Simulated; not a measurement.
# Cost against accuracy in the optics of InS (model structure), part 2 of 2

Settings are changed, step by step, from a base run on InS (model structure). The structure is a model built here, which may or may not match a known phase.

DFT, PBE, plane-wave PAW, default files, scalar-relativistic, independent-particle optical response without local fields.

So far. Step 4 (Open boundary along the normal): The static polarisability stays at 2.99 Å, the least direct gap stays at 2.08 eV, the onset stays at 2.08 eV and the strongest peak stays at 5.18 eV, at 1.9 times the base run's time.

## (6) One more variant

In this try the input is made faulty on purpose, to show what that does.

This step: DFT, PBE, plane-wave PAW, default files, scalar-relativistic, independent-particle optical response without local fields.

The input, input.yaml:

```yaml
crystal:
  lattice:
    - [5.8949989426, 0.0378962183, 0.0]
    - [-4.5833187011, 3.7075110709, 0.0]
    - [0.0, 0.0, 18.12]
  atoms:
    - { symbol: In, position: [0.0060822234, -0.0060822234, 0.4818097769] }
    - { symbol: In, position: [0.7605549266, 0.2394450734, 0.5181902231] }
    - { symbol: S, position: [0.5992171758, 0.4007828242, 0.4139388105] }
    - { symbol: S, position: [0.1674199742, 0.8325800258, 0.5860611895] }
kpoints:
  mp_grid: { grid: [7, 7, 1] }
scf:
  occupations: { method: fixed }
  max_iter: 60
hamiltonian:
  xc: pbe
  pseudopotentials: { kind: paw }
output:
  optics:
    e_range: [0, 10]
    de: 0.05
    sigma: 0.05
    nscf_kmesh: { grid: [14, 14, 1] }
    bands: { spectra_wanted_up_to: 10 }
    scissors: -12.0
```

On the command line:

```sh
dft run input.yaml --threads 4 --pin off --max-ram 8192MiB --backend cpu --events-out ev --progress --plain --runs-dir out
```

Numbers of over 12 decimals in the logs are rounded to 6 here.

Output:

```text
Engine: dft, x86_64-unknown-linux-gnu
Pseudopotentials: kind: paw
Pseudopotential: In, paw, valence charge 13, recommended cutoff 420 eV (normal), In.paw
Pseudopotential: S, paw, valence charge 6, recommended cutoff 420 eV (normal), S.paw
Functional definition: PBE
  parameter kappa = 0.804
  parameter beta = 0.066725
  exchange = pbe_x(kappa = kappa, mu = beta*pi^2/3)
  correlation = pbe_c(beta = beta)
Crystal: 4 atoms, lattice volume = 399.174 Å³
Basis set: ecut = 420 eV, 7813 PW (Γ)
Bands: 23, of which v1, the nominal top of the filled ones, is band 19 counted from 1 (18 counted from 0)
Symmetry: 4 space group operations
Space group: C2/m (ITA 12), of the structure as read, at distance tolerance 7.4e-5 Å
k-points: 16 of 49
Non-local potential: In, projectors of the file, l = 0: 2, l = 1: 2, l = 2: 2, l = 3: 2
Non-local potential: S, projectors of the file, l = 0: 2, l = 1: 2, l = 2: 2
PAW form: soft (Blöchl's): semilocal exchange-correlation on the pseudo side does not see the compensation charge
PAW one-centre angular grid: In, 590 points (default); XC on 64 Gauss nodes
PAW one-centre angular grid: S, 110 points (default); XC on 64 Gauss nodes
Initial density: superposition of atomic densities (neutral atoms: chi_scale 0, normalization atom), corrected by the library's trained network
Initial wavefunctions: pseudopotential atomic-orbital guess
Functional: x = pbe(κ = 0.804, μ = 0.219515), c = pbe(β = 0.066725)
SCF iter   1: F=—  HF=-13001.781096 eV  |F-HF|=—  |Δ(HF+E_count)|=         —  Δρ=1.09e-3  dr2=3.69e-3  ethr=1.77e-3  ⟨swp⟩=6.2  Hψ=1681  notcnv=0  defer=31
preconditioner: auto → Resta (q_TF=auto, 1.844 Å⁻¹)  ε∞=1.8  [insulator: Δε(μ)=2.028 eV  Ē_g=13.157 eV  n_scr=48 (ndim 8)  ℏωp=11.5 eV  f_vac=0.681  ε∞_Penn≈1.8  vacuum switching on, ρ_ref=1.3e-2 e/Å³]
SCF iter   2: F=—  HF=-13001.780460 eV  |F-HF|=—  |Δ(HF+E_count)|=   6.36e-4  Δρ=5.03e-4  dr2=8.50e-4  ethr=9.71e-6  ⟨swp⟩=3.2  Hψ=811  notcnv=0  defer=32
SCF iter   3: F=—  HF=-13001.780964 eV  |F-HF|=—  |Δ(HF+E_count)|=   5.04e-4  Δρ=9.80e-5  dr2=6.78e-5  ethr=2.24e-6  ⟨swp⟩=2.0  Hψ=544  notcnv=0  defer=32
SCF iter   4: F=—  HF=-13001.780971 eV  |F-HF|=—  |Δ(HF+E_count)|=   6.90e-6  Δρ=2.66e-5  dr2=3.47e-6  ethr=1.78e-7  ⟨swp⟩=2.2  Hψ=668  notcnv=0  defer=32
SCF iter   5: F=—  HF=-13001.780850 eV  |F-HF|=—  |Δ(HF+E_count)|=   1.21e-4  Δρ=1.17e-5  dr2=1.26e-6  ethr=9.12e-9  ⟨swp⟩=2.0  Hψ=532  notcnv=0  defer=28
SCF iter   6: F=—  HF=-13001.780850 eV  |F-HF|=—  |Δ(HF+E_count)|=   6.57e-8  Δρ=2.52e-6  dr2=3.51e-8  ethr=3.32e-9  ⟨swp⟩=2.1  Hψ=492  notcnv=0  defer=28
SCF iter   7: F=—  HF=-13001.780850 eV  |F-HF|=—  |Δ(HF+E_count)|=   2.77e-8  Δρ=8.62e-7  dr2=2.44e-9  ethr=9.25e-11  ⟨swp⟩=2.2  Hψ=672  notcnv=0  defer=28
SCF iter   8: F=—  HF=-13001.780850 eV  |F-HF|=—  |Δ(HF+E_count)|=   6.50e-9  Δρ=1.75e-7  dr2=1.26e-10  ethr=6.41e-12  ⟨swp⟩=3.0  Hψ=702  notcnv=0  defer=28
SCF iter   9: F=-13001.780850 eV  HF=-13001.780850 eV  |F-HF|=1.27e-11  |Δ(HF+E_count)|=  3.00e-10  Δρ=3.48e-8  dr2=4.17e-12  ethr=1.00e-12  ⟨swp⟩=9.1  Hψ=1814  notcnv=0
SCF 1 converged in 9 iterations: F = -13001.780850 eV  dr2 = 4.17e-12
[...]
NSCF: frozen V_eff on 57 k-points
WARN: output.optics: the band pass at 156 bands failed: optics analysis refused: output.optics.scissors = -12 eV cannot be applied: the least direct gap is 2.075565 eV, at k = (-0.500000, -0.500000, 0.000000) in fractional coordinates (k-point 56, solve channel 0, both counted from 0), and the shift would move that transition to zero photon energy or below. Give a shift above -2.075565 eV, or none. The run goes on with spectra that are summed over 23 bands without it; where that sum gives spectra that were to be completed, the notice optics_band_completion says what they give
NSCF: frozen V_eff on 57 k-points
WARN: output.optics: not made: optics analysis refused: output.optics.scissors = -12 eV cannot be applied: the least direct gap is 2.075565 eV, at k = (-0.500000, -0.500000, 0.000000) in fractional coordinates (k-point 56, solve channel 0, both counted from 0), and the shift would move that transition to zero photon energy or below. Give a shift above -2.075565 eV, or none. The run goes on to what it still can, and will not end as completed
SCF converged after 9 iterations
Free energy (F): -13001.780850 eV
Harris-Foulkes:  -13001.780850 eV  (|F-HF|=1.27e-11)
Internal energy: -13001.780850 eV  (E = F + TS)
E sigma→0 (E₀):  -13001.780850 eV
Fermi energy:    -2.645214 eV
--- Per-component energies (eV) ---
  E_band       = -460.866349
  E_kinetic    = 696.695734
  E_local      = -14448.725272  (includes V_loc(G=0)·N_el)
  E_nonlocal   = 792.254675
  E_hartree    = 6743.987115
  E_xc         = -622.879019
  E_vxc        = -370.763126  (∫ρ·V_xc dr)
  E_paw        = -9511.566551  (= ΣΔE_a)
  E_vpaw       = -618.302708  (= ΣTr[D̂ρ^β])
  E_aug_tail   = 0.000055  (compensation charges beyond the density's cutoff)
  E_ewald      = 3348.452413
  E_smearing   = -0.000000  (= −TS)
  E_closure    = -0.000000  (closes the sum)
  Σ components = -13001.780850   (vs F -13001.780850, Δ=0.00e0)
--- Band table (eV; the first three rows and the last of 16) ---
  k-point 0: bands = [... 15 lower, -4.4720, -3.8786, -3.7267, -3.5917, -0.6253, -0.1715, 1.2169, 2.4823]
  k-point 1: bands = [... 15 lower, -4.9285, -4.1327, -3.8808, -3.5653, -0.0791, -0.0206, 1.4192, 1.8547]
  k-point 2: bands = [... 15 lower, -4.8150, -4.5293, -3.9349, -3.7096, 0.1044, 0.2796, 1.0295, 2.6303]
  k-point 15: bands = [... 15 lower, -4.6166, -3.6608, -3.5767, -2.6903, -0.5442, 0.5771, 1.3207, 2.3737]
Error: optics analysis refused: output.optics.scissors = -12 eV cannot be applied: the least direct gap is 2.075565 eV, at k = (-0.500000, -0.500000, 0.000000) in fractional coordinates (k-point 56, solve channel 0, both counted from 0), and the shift would move that transition to zero photon energy or below. Give a shift above -2.075565 eV, or none
```

Wall time 47 s (4 threads of Intel Xeon Platinum 8259CL at 2.50GHz (Skylake/Cascade Lake), shared host); peak memory 2.1 GiB.

The run ended with an error after its SCF cycle had converged; no result of it is taken.

The program's message: “Error: optics analysis refused: output.optics.scissors = -12 eV cannot be applied: the least direct gap is 2.075565 eV, at k = (-0.500000, -0.500000, 0.000000) in fractional coordinates (k-point 56, s …”

The fault put into the input: a negative scissors shift larger than the direct gap (output.optics.scissors = -12.0).

The base run's input doesn't have this fault.

## (7) Scissors of 0.5 eV

The gap is opened by hand; the transitions move up and the static response falls.

Changes to input.yaml since step 6:

```diff
@@ -14,3 +14,2 @@
   occupations: { method: fixed }
-  max_iter: 60
 hamiltonian:
@@ -23,4 +22,4 @@
     sigma: 0.05
+    scissors: 0.5
     nscf_kmesh: { grid: [14, 14, 1] }
     bands: { spectra_wanted_up_to: 10 }
-    scissors: -12.0
```

Output:

```text
[...]
Crystal: 4 atoms, lattice volume = 399.174 Å³
Basis set: ecut = 420 eV, 7813 PW (Γ)
Bands: 23, of which v1, the nominal top of the filled ones, is band 19 counted from 1 (18 counted from 0)
[...]
k-points: 16 of 49
[...]
SCF 1 converged in 9 iterations: F = -13001.780850 eV  dr2 = 4.17e-12
[...]
SCF converged after 9 iterations
Free energy (F): -13001.780850 eV
[...]
Fermi energy:    -2.645214 eV
[...]
(head of the table of spectra)
# eps_inf(xx yy zz) = 2.841979 2.570760 2.191299
# eps_inf_bands = all
# eps_inf_summed_bands(xx yy zz) = 2.794223 2.524730 2.143996
# eps_inf_completed(xx yy zz) = 2.841979 2.570760 2.191299
# k_sum = mesh_cells
# eps2_relative_error = 0.0022
# eps_inf_relative_error = 0.0039
# f_sum_n_eff(xx yy zz) = 17.886387 18.026132 17.814037 of n_electrons = 38.000000
# f_sum_n_eff_momentum_only(xx yy zz) = 17.739285 17.986656 17.809211
# n_bands = 53
# n_bands_set_by = photon_energy
# valid_up_to_ev = 14.248942
# evaluated_top_ev = 29.800000
# all_electron_strengths = true
# band_completion = completed
# lanczos_steps = 10
# wanted_up_to_ev = 10.000000
# change_inside_cells = 0.0004 (estimated)
```

The job ended after 60 s (4 threads; peak memory 1.9 GiB; 3.9 min of CPU time).

This step gave:

```
static polarisability along x                         : 2.656 Å
onset (0.5 % absorbance, or the direct gap if higher) : 2.576 eV
strongest absorbance peak                             : 5.682 eV
peak absorbance                                       : 20.05 %
least direct gap on the mesh                          : 2.576 eV
bands summed                                          : 53
spectra valid up to                                   : 14.25 eV
program's estimate of the k-sum error in Im epsilon   : 0.22 %
electrons in the f-sum                                : 17.89
```

The absorbance of the free sheet, E ∥ x has structure finer than the step of the table below, so its rows give means over 0.25 eV, whole bins alone (the curve runs from 0 to 10 eV). Peaks (eV: height): base run 3.250: 9.40, 4.050: 16.2, 4.950: 14.1, 5.200: 18.4, 6.100: 9.23, 6.800: 11.7; scissors of 0.5 eV 3.750: 10.7, 4.550: 17.9, 5.450: 15.3, 5.700: 19.8, 6.600: 9.90, 7.300: 12.4.

The runs together, line E ∥ x. Table of absorbance of the free sheet, E ∥ x by photon energy; means over each step:

| photon energy (eV) | base run (%) | scissors of 0.5 eV (%) |
| --- | --- | --- |
| 1.75 | 0 | 0 |
| 2.00 | 0.914 | 0 |
| 2.25 | 4.14 | 0 |
| 2.50 | 4.34 | 1.12 |
| 2.75 | 4.97 | 5.01 |
| 3.00 | 6.93 | 5.17 |
| 3.25 | 9.02 | 5.82 |
| 3.50 | 8.03 | 7.98 |
| 3.75 | 7.42 | 10.3 |
| 4.00 | 12.5 | 9.07 |
| 4.25 | 6.60 | 8.32 |
| 4.50 | 3.30 | 13.8 |
| 4.75 | 6.19 | 7.31 |
| 5.00 | 13.1 | 3.65 |
| 5.25 | 14.5 | 6.77 |
| 5.50 | 8.93 | 14.2 |
| 5.75 | 7.21 | 15.6 |
| 6.00 | 7.41 | 9.66 |
| 6.25 | 6.32 | 7.78 |
| 6.50 | 6.75 | 7.98 |
| 6.75 | 9.51 | 6.79 |
| 7.00 | 7.10 | 7.23 |
| 7.25 | 7.84 | 10.1 |
| 7.50 | 7.23 | 7.56 |
| 7.75 | 6.60 | 8.33 |
| 8.00 | 6.19 | 7.67 |
| 8.25 | 5.97 | 6.99 |
| 8.50 | 5.41 | 6.54 |
| 8.75 | 5.12 | 6.31 |
| 9.00 | 5.86 | 5.71 |
| 9.25 | 5.65 | 5.40 |
| 9.50 | 4.96 | 6.17 |
| 9.75 | 5.33 | 5.93 |

The static polarisability goes from 2.99 to 2.66 Å, the least direct gap goes from 2.08 to 2.58 eV, the onset goes from 2.08 to 2.58 eV and the strongest peak goes from 5.18 to 5.68 eV, at about the same cost.

## (8) Uniaxial strain, x +2.0 %

How does the response follow a deformation of the cell?

Changes to input.yaml since step 7:

```diff
@@ -2,4 +2,4 @@
   lattice:
-    - [5.8949989426, 0.0378962183, 0.0]
-    - [-4.5833187011, 3.7075110709, 0.0]
+    - [6.0128989214, 0.0378962183, 0.0]
+    - [-4.6749850751, 3.7075110709, 0.0]
     - [0.0, 0.0, 18.12]
@@ -22,4 +22,3 @@
     sigma: 0.05
-    scissors: 0.5
-    nscf_kmesh: { grid: [14, 14, 1] }
+    nscf_kmesh: { grid: [12, 14, 1] }
     bands: { spectra_wanted_up_to: 10 }
```

Output:

```text
[...]
Crystal: 4 atoms, lattice volume = 407.157 Å³
Basis set: ecut = 420 eV, 7929 PW (Γ)
Bands: 23, of which v1, the nominal top of the filled ones, is band 19 counted from 1 (18 counted from 0)
[...]
k-points: 25 of 49
[...]
SCF 1 converged in 9 iterations: F = -13001.767165 eV  dr2 = 6.08e-12
[...]
SCF converged after 9 iterations
Free energy (F): -13001.767165 eV
[...]
Fermi energy:    -2.743485 eV
[...]
(head of the table of spectra)
# eps_inf(xx yy zz) = 3.190094 2.733962 2.294466
# eps_inf_bands = all
# eps_inf_summed_bands(xx yy zz) = 3.145388 2.690208 2.249541
# eps_inf_completed(xx yy zz) = 3.190094 2.733962 2.294466
# k_sum = mesh_cells
# eps2_relative_error = 0.0024
# eps_inf_relative_error = 0.0038
# f_sum_n_eff(xx yy zz) = 18.160623 18.253422 18.065375 of n_electrons = 38.000000
# f_sum_n_eff_momentum_only(xx yy zz) = 18.110032 18.229545 18.037537
# n_bands = 56
# n_bands_set_by = photon_energy
# valid_up_to_ev = 14.225736
# evaluated_top_ev = 29.750000
# all_electron_strengths = true
# band_completion = completed
# lanczos_steps = 10
# wanted_up_to_ev = 10.000000
# change_inside_cells = 0.0006 (estimated)
```

Wall time 88 s (4 threads); peak memory 2.7 GiB; 5.7 min of CPU time.

Read-outs, printed or worked out from the files:

| Item | Value |
| --- | --- |
| static polarisability along x | 3.158 Å |
| onset (0.5 % absorbance, or the direct gap if higher) | 1.981 eV |
| strongest absorbance peak | 5.066 eV |
| peak absorbance | 18.73 % |
| least direct gap on the mesh | 1.981 eV |
| bands summed | 56 |
| spectra valid up to | 14.23 eV |
| program's estimate of the k-sum error in Im epsilon | 0.24 % |
| electrons in the f-sum | 18.16 |

The atoms keep their fractional positions in the strained cell; they aren't relaxed.

The absorbance of the free sheet, E ∥ x has structure finer than the step of the table below, so its rows give means over 0.5 eV, whole bins alone (the curve runs from 0 to 10 eV). Peaks (eV: height): base run 3.25: 9.40, 4.05: 16.2, 4.95: 14.1, 5.20: 18.4, 6.10: 9.23, 6.80: 11.7; uniaxial strain, x +2.0 % 3.25: 9.35, 3.95: 13.1, 5.05: 18.4, 6.05: 8.95, 6.70: 11.0.

The runs together, line E ∥ x. The absorbance of the free sheet, E ∥ x by photon energy; means over each step:

| photon energy (eV) | base run (%) | uniaxial strain, x +2.0 % (%) |
| --- | --- | --- |
| 1.5 | 0 | 0 |
| 2.0 | 1.48 | 2.40 |
| 2.5 | 4.40 | 5.08 |
| 3.0 | 7.04 | 8.22 |
| 3.5 | 8.01 | 8.40 |
| 4.0 | 10.2 | 8.73 |
| 4.5 | 3.83 | 4.04 |
| 5.0 | 13.1 | 13.0 |
| 5.5 | 9.31 | 8.58 |
| 6.0 | 7.05 | 6.21 |
| 6.5 | 7.03 | 7.37 |
| 7.0 | 8.06 | 7.42 |
| 7.5 | 7.37 | 6.64 |
| 8.0 | 6.28 | 6.17 |
| 8.5 | 5.35 | 5.16 |
| 9.0 | 5.62 | 5.49 |
| 9.5 | 5.28 | 5.06 |

The static polarisability goes from 2.99 to 3.16 Å, the least direct gap goes from 2.08 to 1.98 eV, the onset goes from 2.08 to 1.98 eV and the strongest peak goes from 5.18 to 5.07 eV, at 1.4 times the base run's time.

## (9) The ladder

Missteps, static runs and runs along another axis are left out of this table.

Times are for 4 threads of Intel Xeon Platinum 8259CL at 2.50GHz (Skylake/Cascade Lake), shared host. The runs compared:

| no. | run | static polarisability along x (Å) | onset (0.5 % absorbance, or the direct gap if higher) (eV) | strongest absorbance peak (eV) | time | memory (GiB) |
| --- | --- | --- | --- | --- | --- | --- |
| 1 | spectrum | 2.987 | 2.076 | 5.183 | 62 s | 1.9 |
| 2 | open boundary along the normal | 2.987 | 2.076 | 5.183 | 2 min | 3.0 |
| 3 | scissors of 0.5 eV | 2.656 | 2.576 | 5.682 | 60 s | 1.9 |
| 4 | uniaxial strain, x +2.0 % | 3.158 | 1.981 | 5.066 | 88 s | 2.7 |

## (10) Results

```json
{
 "static polarisability along x": "2.99 Å",
 "onset (0.5 % absorbance, or the direct gap if higher)": "2.08 eV",
 "strongest absorbance peak": "5.18 eV",
 "peak absorbance": "18.7 %"
}
```

What this shows: The static polarisability, missteps apart, moves most in “scissors of 0.5 eV” (-11 %) and “uniaxial strain, x +2.0 %” (+6 %). It changes by under 1 % in “open boundary along the normal”. Lines 0.05 eV wide carry a tail of absorption under the direct gap, past the threshold already at 2.02 eV. Across the runs of step 9 the static polarisability along x runs from 2.66 Å (scissors of 0.5 eV) to 3.16 Å (uniaxial strain, x +2.0 %), while the wall time spans a factor of 2.0. Excitons and phonon-assisted transitions are missing, and so are local fields; PBE gaps are as a rule too small, which pulls the onset down and the polarisability up. In the base run ε includes the program's bounded estimate of what the bands above those summed add. Spin-orbit coupling is left out although heavy atoms are present. In the base run the cell is 18.1 Å high, and the in-plane polarisability is (ε − 1) times that height over 4π; a run in another cell uses its own height. Besides steps told in other documents, this task had 1 step that ran out of time; those not told in a step above aren't shown.

[Logs are printed without paths, hosts, clocks, repeated set-up lines and the standing remarks that a program may print on its own settings, such as how far it seeks lower states.]

[Hosts, paths, dates, database ids (printed as entryN), source tags and the programs' standing remarks are cut or masked in the printed files.]
